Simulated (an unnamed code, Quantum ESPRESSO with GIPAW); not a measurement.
# Working through the 31P shielding tensor of NH4H2PO4

A GIPAW calculation (PBEsol, plane-wave PAW, Quantum ESPRESSO with GIPAW in a patched development version; no macroscopic shape term) gives this shielding tensor, in ppm and Cartesian axes, for one P site of NH4H2PO4 (atom 1; PO4, Q0; site symmetry -4):

```
    253.34       15.71        0.00
    -15.71      253.34        0.00
      0.00        0.00      302.86
```

The cell is the I-42d form of a database entry, atoms relaxed, static and at 0 K.

Shifts follow from reference lines fitted to measured solids with this functional and these files. 31P: δ = (270.6 − σ) / 1.148, zero at H3PO4 85%, fitted to 8 measured values, from AlPO4, BPO4, CaP2H6O9, CsH2PO4, GaPO4, Li3PO4 and Na2PHO4, with a scatter of 1.1 ppm r.m.s. (this compound left out), on σ without the shape term. Kinds of site that fitted badly were split off after the misses were seen, so the scatter is that of the points kept.

**Task.** Find the isotropic shielding, the principal values, span and skew, and the reduced anisotropy and asymmetry, and turn them into shifts.

1. The isotropic value is a third of the trace: (253.34 + 253.34 + 302.86) / 3 = 269.8 ppm.

2. Line positions depend to first order on the symmetric part alone, (σ + σᵀ)/2. The antisymmetric part, at most 15.7 ppm here, drops out. Less the isotropic value, the symmetric part is

```
    -16.51        0.00        0.00
      0.00      -16.51        0.00
      0.00        0.00       33.01
```

3. For this traceless matrix D, let p = tr(D²)/6 = 272.5 and q = det(D)/2 = 4498. With φ = arccos(q / p^(3/2)) / 3 = 0.00°, the eigenvalues are 2√p cos(φ + 120°·m): 33.0, -16.5 and -16.5. So σ11 = 253.3, σ22 = 253.3 and σ33 = 302.9 ppm.

4. Span Ω = σ33 − σ11 = 49.5 ppm. Skew κ = 3(σ_iso − σ22)/Ω = 1.00.

5. In the Haeberlen order, zz is the value farthest from σ_iso (302.9), yy the nearest (253.3). The reduced anisotropy is σ_zz − σ_iso = 33.0 ppm and η = (σ_yy − σ_xx)/(σ_zz − σ_iso) = 0.00. η = 0 and κ = ±1 follow from the axis through the site.

6. On the shift scale δ = (270.6 − σ) / 1.148: δ_iso = 0.7 ppm, δ11 = 15.0, δ22 = 15.0, δ33 = -28.1 ppm. From the shielding alone, a static powder pattern of a rigid site has its edges at δ11 and δ33 and its peak at δ22; dipolar coupling to nearby protons would widen it unless decoupled. The line's scatter, 1.1 ppm, is the least error to expect on δ_iso. The slope was fitted to isotropic values, so its use on principal values is an assumption.

Wall times in the study that this comes from, which may hold more runs than are used here (PBEsol, PH6NO4, 24 atoms, k-mesh 3×3×3, cutoff 55 Ry), all on 8 MPI ranks of Arm Neoverse V1, shared host:

| program | run | wall time |
| --- | --- | --- |
| Quantum ESPRESSO's pw.x | SCF | 69 s |
| Quantum ESPRESSO's gipaw.x | NMR shieldings | 5.6 min |

Each time is that of one step. Some steps read the files of earlier runs, which need not all be listed here.

[Banner, clock, file and message-heading lines were taken out of the pw.x and gipaw.x logs.]

[Logs are printed without paths, hosts, clocks, repeated set-up lines and the standing remarks that a program may print on its own settings, such as how far it seeks lower states.]

[Hosts, paths, dates, database ids (printed as entryN), source tags and the programs' standing remarks are cut or masked in the printed files.]

[This study's Quantum ESPRESSO runs used a patched development version (8.0dev).]
